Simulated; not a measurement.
In doubt: masses and optical values from hybrid runs of this build are listed as unsure (in some of the runs), which bears on the screening that GW takes from such a start.

LaNbO4 (C2/c), computed twice by G0W0.

```xyz
12
Lattice="3.6708 -5.7595 0.0000 3.6708 5.7595 0.0000 -3.4059 0.0000 3.9310" Properties=species:S:1:pos:R:3 pbc="T T T"
La    2.8193   -1.4973    0.9828
La    1.1163    1.4973    2.9483
Nb    2.8193    4.5834    0.9828
Nb    1.1163   -4.5834    2.9483
O     1.4228    3.4211    1.3425
O     4.2158    3.4211    0.6230
O     2.5129   -3.4211    2.5885
O    -0.2802   -3.4211    3.3081
O     2.8361   -0.3672    3.1959
O    -0.6034   -0.3672    2.7006
O     1.0995    0.3672    0.7351
O     4.5391    0.3672    1.2304
```

Geometry: measured cell, ions relaxed with LDA. The runs that relaxed it are not among those shown. Spin-orbit coupling is left out unless a run names it. PAW set soft_2, made with PBE.

The first (start LDA, 4×4×4 mesh, 355 empty bands, screening to 96 eV; 1 × NVIDIA GB200 (shared by 2 runs) with 24 threads of Arm Neoverse V2, shared host) gave, on its mesh: starting gap 3.66 eV, G0W0 gap 5.31 eV, RPA ε∞ (mean) 4.71, 21 s.

**Question.** The second changes start from LDA to PBE0. What does it give?

It gave: starting gap 6.00 eV, G0W0 gap 5.97 eV, RPA ε∞ (mean) 3.53, 59 s. The G0W0 gap moves by +0.66 eV, +2.34 eV from the start and −1.68 eV from the correction. Σc changes by −0.43 eV at the valence top and +0.49 eV at the conduction bottom, and Σx − Vxc between them by −2.60 eV.

Limits: not at the basis limit; f levels unsure; no spin-orbit coupling.

[Paths, hosts, dates, memory and timing lines, banners, echoed tables and standing remarks are left out of the program output.]

[Logs are printed without paths, hosts, clocks, repeated set-up lines and the standing remarks that a program may print on its own settings, such as how far it seeks lower states.]

[Runs of the session that timed out or met a known fault of the program may be left out.]

[Cells called generated may have been cut or substituted from an entry of the Crystallography Open Database or the Materials Project.]

[Hosts, paths, dates, database ids (printed as entryN), source tags and the programs' standing remarks are cut or masked in the printed files.]
